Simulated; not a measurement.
# Sn_i (4-fold void) in SnO2 (P4_2/mnm), charge +1

Wanted: the geometry of Sn_i (4-fold void) at charge +1 in SnO2 (P4_2/mnm), and the states that it brings. We take a cell of 72 host atoms with 1 Sn put in.

Method: plane-wave PAW DFT, PBEsol and r2SCAN; relaxation and single points of a defect supercell at fixed charge in a uniform background.

## (1) The structure

The cell holds 73 atoms: 25 Sn and 48 O. Its edges and angles: a = 9.537 Å, b = 9.538 Å, c = 9.634 Å, α = 90.0°, β = 90.0°, γ = 90.0°. It derives from SnO2 (space group P4_2/mnm). Nearest the centre at fractional (0.250, 0.000, 0.727): Sn73 at 0.00 Å, O15 at 1.82 Å, O36 at 1.82 Å, O35 at 2.01 Å, O16 at 2.01 Å, Sn14 at 2.45 Å, Sn50 at 2.45 Å, Sn31 at 2.60 Å. The cell carries charge +1.

As a file:

```xyz
73
Lattice="9.5366 0.0000 0.0000 0.0000 9.5379 0.0000 0.0000 0.0000 9.6341" Properties=species:S:1:pos:R:3 pbc="T T T"
Sn    2.3841    2.3845    1.6057
Sn    0.0000    0.0000    0.0000
O     1.4603    1.4609    0.0000
O     3.8444    0.9235    1.6057
O     0.9239    3.8454    1.6057
O     3.3080    3.3080    0.0000
Sn    2.3841    2.3845    4.8171
Sn    0.0000    0.0000    3.2114
O     1.4603    1.4609    3.2114
O     3.8444    0.9235    4.8171
O     0.9239    3.8454    4.8171
O     3.3080    3.3080    3.2114
Sn    2.3841    2.3845    8.0284
Sn    0.0000    0.0000    6.4228
O     1.4603    1.4609    6.4228
O     3.8444    0.9235    8.0284
O     0.9239    3.8454    8.0284
O     3.3080    3.3080    6.4228
Sn    2.3841    7.1534    1.6057
Sn    0.0000    4.7689    0.0000
O     1.4603    6.2299    0.0000
O     3.8444    5.6925    1.6057
O     0.9239    8.6143    1.6057
O     3.3080    8.0770    0.0000
Sn    2.3841    7.1534    4.8171
Sn    0.0000    4.7689    3.2114
O     1.4603    6.2299    3.2114
O     3.8444    5.6925    4.8171
O     0.9239    8.6143    4.8171
O     3.3080    8.0770    3.2114
Sn    2.3841    7.1534    8.0284
Sn    0.0000    4.7689    6.4228
O     1.4603    6.2299    6.4228
O     3.8444    5.6925    8.0284
O     0.9239    8.6143    8.0284
O     3.3080    8.0770    6.4228
Sn    7.1524    2.3845    1.6057
Sn    4.7683    0.0000    0.0000
O     6.2286    1.4609    0.0000
O     8.6127    0.9235    1.6057
O     5.6921    3.8454    1.6057
O     8.0763    3.3080    0.0000
Sn    7.1524    2.3845    4.8171
Sn    4.7683    0.0000    3.2114
O     6.2286    1.4609    3.2114
O     8.6127    0.9235    4.8171
O     5.6921    3.8454    4.8171
O     8.0763    3.3080    3.2114
Sn    7.1524    2.3845    8.0284
Sn    4.7683    0.0000    6.4228
O     6.2286    1.4609    6.4228
O     8.6127    0.9235    8.0284
O     5.6921    3.8454    8.0284
O     8.0763    3.3080    6.4228
Sn    7.1524    7.1534    1.6057
Sn    4.7683    4.7689    0.0000
O     6.2286    6.2299    0.0000
O     8.6127    5.6925    1.6057
O     5.6921    8.6143    1.6057
O     8.0763    8.0770    0.0000
Sn    7.1524    7.1534    4.8171
Sn    4.7683    4.7689    3.2114
O     6.2286    6.2299    3.2114
O     8.6127    5.6925    4.8171
O     5.6921    8.6143    4.8171
O     8.0763    8.0770    3.2114
Sn    7.1524    7.1534    8.0284
Sn    4.7683    4.7689    6.4228
O     6.2286    6.2299    6.4228
O     8.6127    5.6925    8.0284
O     5.6921    8.6143    8.0284
O     8.0763    8.0770    6.4228
Sn    2.3841    0.0000    7.0045
```

Screening for the image-charge correction: ε∞ = (4.60, 4.60, 4.91), ε0 = (13.48, 13.48, 10.41), from a response run on this crystal (DFPT, PBEsol) at that run's own cell.

The cell's shortest repeat is 9.5 Å.

The total moment is held at 1 μB.

## (2) Relaxing the atoms, PBEsol

Random displacements of about 0.05 Å break the site symmetry at the start, so that the relaxation can reach a distorted minimum if there is one. Forces are taken at one point at (¼, ¼, ¼). The cell holds 1 electron fewer than the neutral one, with a uniform background that keeps it neutral on the whole. The electron count is odd, so at least one spin is unpaired; this run locks the moment at 1 μB.

qp1_M1.relax/input.yaml

```yaml
crystal:
  lattice:
    - [4.76829321, 0.0, 0.0]
    - [0.0, 4.76893569, 0.0]
    - [0.0, 0.0, 3.21137958]
  atoms:
    - { symbol: Sn, position: [0.5, 0.5, 0.5] }
    - { symbol: Sn, position: [0.0, 0.0, 0.0] }
    - { symbol: O, position: [0.3062512, 0.30634092, 0.0] }
    - { symbol: O, position: [0.8062512, 0.19365908, 0.5] }
    - { symbol: O, position: [0.1937488, 0.80634092, 0.5] }
    - { symbol: O, position: [0.6937488, 0.69365908, 0.0] }
  supercell: [2, 2, 3]
  defects: [{ interstitial: { symbol: Sn, position: [0.25, 0.0, 0.727055] } }]
total_charge: 1
basis:
  ecutwfc: 420
  xc_grid: 2
hamiltonian:
  xc: pbesol
  pseudopotentials: { kind: paw, paw: { folder: soft_1 }, xc_functional: pbe }
kpoints:
  mp_grid: { grid: [1, 1, 1], shift: [0.25, 0.25, 0.25] }
magnetization:
  spin_polarized: true
  initial_magnetization: 1
  spin_locking: { lock_magnetization: hard }
scf:
  occupations: { method: fixed }
  max_iter: 60
output:
  forces: true
  charged_corrections: { epsilon: [4.6, 4.6, 4.91], static_epsilon: [13.48, 13.48, 10.41] }
relax:
  f_tol: 0.02
  max_steps: 80
  random_displacement: { amplitude: 0.05, seed: 3762 }
checkpoint:
  write: "../qp1_M1.relax.run"
  compress: false
  write_wavefunctions: true
  write_every: 100000
```

The run is started by

```sh
$ dft run input.yaml --threads 4 --pin off --max-ram 15073MiB --backend cpu --events-out ev --progress --plain --runs-dir out
```

Numbers of over 12 decimals in the logs are rounded to 6 here.

The program printed:

```text
[... repeated set-up lines and file paths are left out, and long positions are rounded to six places ...]
Engine: dft, aarch64-unknown-linux-gnu
Pseudopotentials: kind: paw
Pseudopotential: Sn, paw, valence charge 14, recommended cutoff 420 eV (normal), soft_1/Sn.paw
Pseudopotential: O, paw, valence charge 6, recommended cutoff 420 eV (normal), soft_1/O.paw
Functional definition: PBEsol
  exchange = pbesol_x
  correlation = pbesol_c
Crystal: 73 atoms, lattice volume = 876.309 Å³
Basis set: ecut = 420 eV, 17113 PW (Γ), exchange–correlation on 128×128×144 points (8 copies of the dense FFT grid, shifted against one another)
Bands: 392, of which v1, the nominal top of the filled ones, is band 319 counted from 1 (318 counted from 0)
Symmetry: 1 space group operations
k-points: 1
Non-local potential: Sn, projectors of the file, l = 0: 2, l = 1: 2, l = 2: 2, l = 3: 1
Non-local potential: O, projectors of the file, l = 0: 2, l = 1: 2, l = 2: 1
PAW form: soft (Blöchl's): semilocal exchange-correlation on the pseudo side does not see the compensation charge
PAW frozen core: Sn, regenerated for the run's functional, and the local potential with it (the file was generated under x = pbe(κ = 0.804, μ = 0.219515), c = pbe(β = 0.066725))
PAW frozen core: O, regenerated for the run's functional, and the local potential with it (the file was generated under x = pbe(κ = 0.804, μ = 0.219515), c = pbe(β = 0.066725))
PAW one-centre angular grid: Sn, 590 points (default); XC on 64 Gauss nodes
PAW one-centre angular grid: O, 110 points (default); XC on 64 Gauss nodes
Initial density: superposition of atomic densities (chi_scale 0.1, normalization cell, long waves kept (reshape's long-wave potential 0.46 eV rms))
Starting moments: Σ|m| = 1 μB on 73 of 73 sites
Initial wavefunctions: pseudopotential atomic-orbital guess
Functional: x = pbesol(κ = 0.804, μ = 0.123457), c = pbesol(β = 0.046)
SCF iter   1: F=—  HF=-175674.309994 eV  |F-HF|=—  |Δ(HF+E_count)|=         —  Δρ=3.59e-2 (↑3.55e-2 ↓3.59e-2)  dr2=3.57e1  dr2_m=2.94e-2  M=1.000 μB ∫|m|=1.009 μB  β_m=0.30  ethr=3.10e-3  ⟨swp⟩=5.0  Hψ=2574  notcnv=0  defer=142
preconditioner: auto → Resta (q_TF=auto, 2.587 Å⁻¹)  ε∞=3.5  [insulator: Δε(μ)=0.268 eV  Ē_g=19.980 eV  n_scr=250 (ndim 8)  ℏωp=31.7 eV  f_vac=0.000  ε∞_Penn≈3.5]
spin=Collinear: Resta preconditioning applied to the charge; magnetization (m = ρ↑ − ρ↓) channel mixes plain (no charge-response kernel on spin).
SCF iter   2: F=—  HF=-175668.598881 eV  |F-HF|=—  |Δ(HF+E_count)|=    5.71e0  Δρ=2.36e-2 (↑2.31e-2 ↓2.36e-2)  dr2=1.38e1  dr2_m=9.53e-3  M=1.000 μB ∫|m|=1.012 μB  β_m=0.53  ethr=3.10e-3  ⟨swp⟩=2.0  Hψ=859  notcnv=0  defer=140
SCF iter   3: F=—  HF=-175665.654085 eV  |F-HF|=—  |Δ(HF+E_count)|=    2.94e0  Δρ=6.25e-3 (↑6.25e-3 ↓6.25e-3)  dr2=9.12e-1  dr2_m=2.26e-3  M=1.000 μB ∫|m|=1.030 μB  β_m=0.63  ethr=2.16e-3  ⟨swp⟩=2.5  Hψ=1291  notcnv=0  defer=141
SCF iter   4: F=—  HF=-175665.599375 eV  |F-HF|=—  |Δ(HF+E_count)|=   5.47e-2  Δρ=2.02e-3 (↑1.82e-3 ↓2.02e-3)  dr2=1.26e-1  dr2_m=3.81e-4  M=1.000 μB ∫|m|=1.040 μB  β_m=0.63  ethr=1.43e-4  ⟨swp⟩=3.0  Hψ=1149  notcnv=0  defer=143
SCF iter   5: F=—  HF=-175665.603751 eV  |F-HF|=—  |Δ(HF+E_count)|=   4.38e-3  Δρ=9.07e-4 (↑9.07e-4 ↓8.63e-4)  dr2=2.36e-2  dr2_m=2.65e-5  M=1.000 μB ∫|m|=1.043 μB  β_m=0.62  ethr=1.97e-5  ⟨swp⟩=3.0  Hψ=1170  notcnv=0  defer=143
SCF iter   6: F=—  HF=-175665.607065 eV  |F-HF|=—  |Δ(HF+E_count)|=   3.31e-3  Δρ=2.91e-4 (↑2.90e-4 ↓2.91e-4)  dr2=2.39e-3  dr2_m=3.09e-6  M=1.000 μB ∫|m|=1.043 μB  β_m=0.78  ethr=3.70e-6  ⟨swp⟩=2.0  Hψ=993  notcnv=0  defer=143
SCF iter   7: F=—  HF=-175665.610429 eV  |F-HF|=—  |Δ(HF+E_count)|=   3.36e-3  Δρ=1.74e-4 (↑1.74e-4 ↓1.70e-4)  dr2=9.49e-4  dr2_m=5.45e-7  M=1.000 μB ∫|m|=1.043 μB  β_m=0.65  ethr=3.75e-7  ⟨swp⟩=2.0  Hψ=1171  notcnv=0  defer=143
SCF iter   8: F=—  HF=-175665.610341 eV  |F-HF|=—  |Δ(HF+E_count)|=   8.85e-5  Δρ=3.61e-5 (↑3.61e-5 ↓3.49e-5)  dr2=4.20e-5  dr2_m=8.74e-8  M=1.000 μB ∫|m|=1.043 μB  β_m=0.72  ethr=1.49e-7  ⟨swp⟩=2.0  Hψ=1038  notcnv=0  defer=143
SCF iter   9: F=—  HF=-175665.610364 eV  |F-HF|=—  |Δ(HF+E_count)|=   2.28e-5  Δρ=1.99e-5 (↑1.99e-5 ↓1.92e-5)  dr2=1.24e-5  dr2_m=2.22e-8  M=1.000 μB ∫|m|=1.043 μB  β_m=0.69  ethr=1.57e-9  ⟨swp⟩=4.0  Hψ=2357  notcnv=0
SCF iter  10: F=-175665.610364 eV  HF=-175665.610365 eV  |F-HF|=1.47e-6  |Δ(HF+E_count)|=   1.66e-6  Δρ=1.04e-5 (↑1.04e-5 ↓9.93e-6)  dr2=3.41e-6  dr2_m=4.94e-9  M=1.000 μB ∫|m|=1.043 μB  ethr=1.57e-9  ⟨swp⟩=4.0  Hψ=2317  notcnv=0
SCF 1 converged in 10 iterations: F = -175665.610364 eV  dr2 = 3.41e-6
  greatest PAW one-centre occupation: 0.997 electrons in one spin orbital (limit 2), on the Sn atom at site 12 (counted from 0), in its partial waves of l = 2
relax step   1: F+E_penalty+E_count = -175665.61036377 eV  Δ(F+E_penalty+E_count) = +0.000e0 eV  max|allowed force component| = 1.046e1 eV/Å  Δτ_max = 0.0000 Å  (10 SCF iters, dr2 threshold 1.00e-5 eV, accepted)
[... the SCF cycles and remarks between the steps are left out from here to the last step ...]
relax step   2: F+E_penalty+E_count = -175672.53865834 eV  Δ(F+E_penalty+E_count) = -6.928e0 eV  max|allowed force component| = 3.329e0 eV/Å  Δτ_max = 0.1948 Å  (7 SCF iters, dr2 threshold 1.00e-4 eV, accepted)
relax step   3: F+E_penalty+E_count = -175674.55915999 eV  Δ(F+E_penalty+E_count) = -2.021e0 eV  max|allowed force component| = 1.069e0 eV/Å  Δτ_max = 0.2000 Å  (7 SCF iters, dr2 threshold 1.00e-4 eV, accepted)
relax step   4: F+E_penalty+E_count = -175674.88639807 eV  Δ(F+E_penalty+E_count) = -3.272e-1 eV  max|allowed force component| = 4.554e-1 eV/Å  Δτ_max = 0.2000 Å  (7 SCF iters, dr2 threshold 1.00e-4 eV, accepted)
relax step   5: F+E_penalty+E_count = -175674.94369833 eV  Δ(F+E_penalty+E_count) = -5.730e-2 eV  max|allowed force component| = 5.592e-1 eV/Å  Δτ_max = 0.2000 Å  (8 SCF iters, dr2 threshold 2.14e-5 eV, accepted)
relax step   6: F+E_penalty+E_count = -175675.09349923 eV  Δ(F+E_penalty+E_count) = -1.498e-1 eV  max|allowed force component| = 4.957e-1 eV/Å  Δτ_max = 0.2000 Å  (6 SCF iters, dr2 threshold 5.68e-5 eV, accepted)
relax step   7: F+E_penalty+E_count = -175675.18500428 eV  Δ(F+E_penalty+E_count) = -9.151e-2 eV  max|allowed force component| = 7.024e-1 eV/Å  Δτ_max = 0.2000 Å  (7 SCF iters, dr2 threshold 1.00e-4 eV, accepted)
relax step   8: F+E_penalty+E_count = -175675.27825165 eV  Δ(F+E_penalty+E_count) = -9.325e-2 eV  max|allowed force component| = 5.248e-1 eV/Å  Δτ_max = 0.0897 Å  (6 SCF iters, dr2 threshold 1.00e-4 eV, accepted)
relax step   9: F+E_penalty+E_count = -175675.32239847 eV  Δ(F+E_penalty+E_count) = -4.415e-2 eV  max|allowed force component| = 5.840e-1 eV/Å  Δτ_max = 0.2000 Å  (7 SCF iters, dr2 threshold 1.00e-4 eV, accepted)
relax step  10: F+E_penalty+E_count = -175675.35996814 eV  Δ(F+E_penalty+E_count) = -3.757e-2 eV  max|allowed force component| = 1.578e-1 eV/Å  Δτ_max = 0.0347 Å  (6 SCF iters, dr2 threshold 1.00e-4 eV, accepted)
relax step  11: F+E_penalty+E_count = -175675.38032558 eV  Δ(F+E_penalty+E_count) = -2.036e-2 eV  max|allowed force component| = 1.941e-1 eV/Å  Δτ_max = 0.1602 Å  (9 SCF iters, dr2 threshold 1.82e-6 eV, accepted)
relax step  12: F+E_penalty+E_count = -175675.39325384 eV  Δ(F+E_penalty+E_count) = -1.293e-2 eV  max|allowed force component| = 9.841e-2 eV/Å  Δτ_max = 0.0188 Å  (6 SCF iters, dr2 threshold 2.75e-6 eV, accepted)
relax step  13: F+E_penalty+E_count = -175675.43115079 eV  Δ(F+E_penalty+E_count) = -3.790e-2 eV  max|allowed force component| = 2.148e-1 eV/Å  Δτ_max = 0.1976 Å  (9 SCF iters, dr2 threshold 2.49e-6 eV, accepted)
relax step  14: F+E_penalty+E_count = -175675.45055783 eV  Δ(F+E_penalty+E_count) = -1.941e-2 eV  max|allowed force component| = 2.025e-1 eV/Å  Δτ_max = 0.0459 Å  (6 SCF iters, dr2 threshold 1.19e-5 eV, accepted)
relax step  15: F+E_penalty+E_count = -175675.48343101 eV  Δ(F+E_penalty+E_count) = -3.287e-2 eV  max|allowed force component| = 4.851e-1 eV/Å  Δτ_max = 0.1956 Å  (7 SCF iters, dr2 threshold 3.64e-5 eV, accepted)
relax step  16: F+E_penalty+E_count = -175675.54533449 eV  Δ(F+E_penalty+E_count) = -6.190e-2 eV  max|allowed force component| = 9.446e-2 eV/Å  Δτ_max = 0.1315 Å  (6 SCF iters, dr2 threshold 1.00e-4 eV, accepted)
relax step  17: F+E_penalty+E_count = -175675.54735209 eV  Δ(F+E_penalty+E_count) = -2.018e-3 eV  max|allowed force component| = 1.193e-1 eV/Å  Δτ_max = 0.0284 Å  (7 SCF iters, dr2 threshold 5.58e-7 eV, accepted)
relax step  18: F+E_penalty+E_count = -175675.54918745 eV  Δ(F+E_penalty+E_count) = -1.835e-3 eV  max|allowed force component| = 1.396e-2 eV/Å  Δτ_max = 0.0159 Å  (6 SCF iters, dr2 threshold 8.89e-7 eV, accepted)
iter 1 solved again at ethr=7.36e-11 eV; its pass at ethr=3.10e-3 eV (dr2=4.69e-7 eV) is discarded
SCF iter   1: F=—  HF=-175675.549188 eV  |F-HF|=—  |Δ(HF+E_count)|=         —  Δρ=3.80e-6 (↑3.78e-6 ↓3.80e-6)  dr2=4.69e-7  dr2_m=2.41e-10  M=1.000 μB ∫|m|=1.039 μB  β_m=0.30  ethr=7.36e-11  ⟨swp⟩=1.0  Hψ=1968  notcnv=0  defer=136
SCF iter   2: F=—  HF=-175675.549188 eV  |F-HF|=—  |Δ(HF+E_count)|=   1.52e-8  Δρ=2.07e-6 (↑2.06e-6 ↓2.07e-6)  dr2=1.65e-7  dr2_m=9.34e-11  M=1.000 μB ∫|m|=1.039 μB  β_m=0.46  ethr=7.36e-11  ⟨swp⟩=2.0  Hψ=853  notcnv=0  defer=136
SCF iter   3: F=-175675.549188 eV  HF=-175675.549188 eV  |F-HF|=1.88e-8  |Δ(HF+E_count)|=   4.14e-8  Δρ=1.00e-6 (↑9.99e-7 ↓1.00e-6)  dr2=4.32e-8  dr2_m=1.97e-11  M=1.000 μB ∫|m|=1.039 μB  ethr=1.57e-11  ⟨swp⟩=4.0  Hψ=2156  notcnv=0
SCF 19 converged in 3 iterations: F = -175675.549188 eV  dr2 = 4.32e-8
relax step  19: F+E_penalty+E_count = -175675.54918763 eV  Δ(F+E_penalty+E_count) = -1.794e-7 eV  max|allowed force component| = 1.397e-2 eV/Å  Δτ_max = 0.0000 Å  (3 SCF iters, accepted)
NSCF: frozen V_eff on 1 k-points
the band table was solved once a step of the walk had ended and its energy, with any forces and stress, was formed, with the checks that follow a solve (3333 applications of the Hamiltonian). They found nothing against the state; [...]
SCF converged after 3 iterations
Magnetization: 1.0000 μB (319.0000 up, 318.0000 down)
Absolute magnetization: 1.0276 μB (∫|ρ↑−ρ↓|, with the PAW one-centre terms)
Spin contamination: 0.0002 ħ² per cell (⟨S²⟩ above its minimum at these occupations)
Per-site moments (μB) at R_I (Å): [(0.00711058, 0.847250), (0.00410196, 0.843753), (0.00794639, 0.853739), [... 70 left out ...]
Free energy (F): -175675.549188 eV
Harris-Foulkes:  -175675.549188 eV  (|F-HF|=1.88e-8)
Internal energy: -175675.549188 eV  (E = F + TS)
E sigma→0 (E₀):  -175675.549188 eV
Fermi energy:    11.886220 (↑ 11.886220, ↓ 10.837275) eV
--- Per-component energies (eV) ---
  E_band       = -1410.595731
  E_kinetic    = 12383.799027
  E_local      = -38814.720150  (includes V_loc(G=0)·N_el)
  E_nonlocal   = 6224.394306
  E_hartree    = 17734.259914
  E_xc         = -6495.325432
  E_vxc        = -6354.487587  (∫ρ·V_xc dr)
  E_paw        = -115047.256954  (= ΣΔE_a)
  E_vpaw       = -10318.147449  (= ΣTr[D̂ρ^β])
  E_aug_tail   = 0.046422  (compensation charges beyond the density's cutoff)
  E_ewald      = -51669.561129
  E_core_change = 8.814808  (= ΣΔE_core)
  E_smearing   = -0.000000  (= −TS)
  E_closure    = -0.000000  (closes the sum)
  E_deformation_potential = 18.024175  (in the stress; not in F)
  Σ components = -175675.549188   (vs F -175675.549188, Δ=0.00e0)
--- Forces (eV/Å), atoms counted from 1 ---
  atom   1  Sn     0.00303414     0.00093030    -0.00058317
  atom   2  Sn    -0.00351323     0.00180211     0.00011074
  [... 10 atoms left out ...]
  atom  13  Sn     0.00276047     0.00361948    -0.00017122
  atom  14  Sn    -0.00044295    -0.00937202     0.00183777
  atom  15  O      0.00213250    -0.01397335    -0.00142895
  atom  16  O      0.00171695    -0.00208165     0.00525659
  [... 12 atoms left out ...]
  atom  29  O      0.00260117     0.00177907     0.00704716
  [... 1 atom left out ...]
  atom  31  Sn     0.00123556    -0.00269715     0.00096653
  [... 3 atoms left out ...]
  atom  35  O      0.00095057     0.00181733    -0.00901844
  atom  36  O      0.00629318     0.00612301     0.00038155
  [... 13 atoms left out ...]
  atom  50  Sn     0.00421101     0.00494570     0.00085885
  [... 22 atoms left out ...]
  atom  73  Sn     0.00292294     0.00570616     0.00092627
  max |Σ_I F_I| component: 3.86e-5 eV/Å
--- Charged-cell corrections in eV (Makov–Payne, q = +1.000 e, ε = [13.480, 13.480, 10.410]) ---
  F (periodic)     = -175675.549188  (uncorrected; the corrections below are reported, never added to it)
  E_corr1          = +0.171457  (monopole, q²α_M/2ε̄L, of the cell on which ε is isotropic)
  F Makov-Payne    = -175675.377731  (F + E_corr1; no measured alignment; for a localised charge, not one spread in a band: unchecked)
  no potential alignment in this run, which stands beside a crystal: run the host's input off dft write-host-input, and read the two finished runs by dft place-levels (neither reads a slab, a wire or a sheet, whose cell leaves a vacuum)
--- Band table (eV) ---
  k-point 0 ↑: bands = ["-11.5272", "-11.4716", "-11.4277", "-11.3827", [... 384 left out ...] "20.2642", "20.2968", "20.3571", "20.3973"]
  k-point 0 ↓: bands = ["-11.5158", "-11.4628", "-11.4189", "-11.3706", [... 384 left out ...] "20.2903", "20.3188", "20.3816", "20.4206"]
--- Relaxed structure (19 steps of the walk, 19 accepted, 0 SCFs on fresh bases) ---
  F+E_penalty+E_count = -175675.54918763 eV   max|allowed force component| = 1.397e-2 eV/Å
  atoms:
    - { symbol: Sn, position: [0.248844, 0.244784, 0.167312] }
    - { symbol: Sn, position: [0.002952, -8.816058733189488e-5, 0.004387] }
    [... 10 atoms left out ...]
    - { symbol: Sn, position: [0.260088, 0.262372, 0.838420] }
    - { symbol: Sn, position: [-0.130854, 0.028800, 0.667276] }
    - { symbol: O, position: [0.165542, 0.175772, 0.667132] }
    - { symbol: O, position: [0.404914, 0.097796, 0.830832] }
    [... 12 atoms left out ...]
    - { symbol: O, position: [0.112570, 0.889079, 0.476280] }
    [... 1 atom left out ...]
    - { symbol: Sn, position: [0.255496, 0.731514, 0.844742] }
    [... 3 atoms left out ...]
    - { symbol: O, position: [0.112060, 0.888685, 0.858487] }
    - { symbol: O, position: [0.327352, 0.861236, 0.667780] }
    [... 13 atoms left out ...]
    - { symbol: Sn, position: [0.502902, -7.634763886072321e-5, 0.667366] }
    [... 22 atoms left out ...]
    - { symbol: Sn, position: [0.136550, -0.028895, 0.667454] }
```

It took 9.6 min on 4 threads of Arm Neoverse V2, shared host; peak memory 3.7 GiB; 38 min of CPU time.

Relaxation path:

```
step  energy less that of the first step (eV)  largest force component (eV/Å)
   1                                   0.0000                         10.4600
   2                                  -6.9283                          3.3292
   3                                  -8.9488                          1.0688
   4                                  -9.2760                          0.4554
   5                                  -9.3333                          0.5592
   6                                  -9.4831                          0.4957
   7                                  -9.5746                          0.7024
   8                                  -9.6679                          0.5248
   9                                  -9.7120                          0.5840
  10                                  -9.7496                          0.1578
  11                                  -9.7700                          0.1941
  12                                  -9.7829                          0.0984
  13                                  -9.8208                          0.2148
  14                                  -9.8402                          0.2025
  15                                  -9.8731                          0.4851
  16                                  -9.9350                          0.0945
  17                                  -9.9370                          0.1193
  18                                  -9.9388                          0.0140
  19                                  -9.9388                          0.0140
```

The atoms that moved most (Å, from the sites as typed, ahead of the random displacement, the mean shift of all atoms taken out):

```
atom      dx      dy      dz  length
Sn14  -1.243   0.275   0.007   1.274
Sn73  -1.077  -0.275  -0.573   1.251
 O35   0.149  -0.138   0.243   0.317
 O29   0.154  -0.134  -0.227   0.306
 O52  -0.090   0.133   0.243   0.291
 O51   0.246  -0.138   0.004   0.282
 O46  -0.084   0.137  -0.227   0.278
 O15   0.123   0.216   0.006   0.249
```

The largest force component ends at 0.0140 eV/Å, within the tolerance of 0.02 eV/Å. The energy fell by 9.94 eV, counted from the randomly displaced start.

Neighbours of Sn73 at the end:

```
atom  distance (Å)
 O15         1.972
 O29         2.014
 O35         2.015
 O36         2.100
Sn14         2.609
 O33         3.012
Sn31         3.070
Sn25         3.071
```

[end of part 1 of 2]

[Logs are printed without paths, hosts, clocks, repeated set-up lines and the standing remarks that a program may print on its own settings, such as how far it seeks lower states.]

[Hosts, paths, dates, database ids (printed as entryN), source tags and the programs' standing remarks are cut or masked in the printed files.]

[A defect's name tells the site on which it was built; relaxed atoms can leave that site.]

[For some hosts the program warned that the k-mesh of the response run may be too coarse for force constants and the static dielectric constant; such warnings are not shown here.]
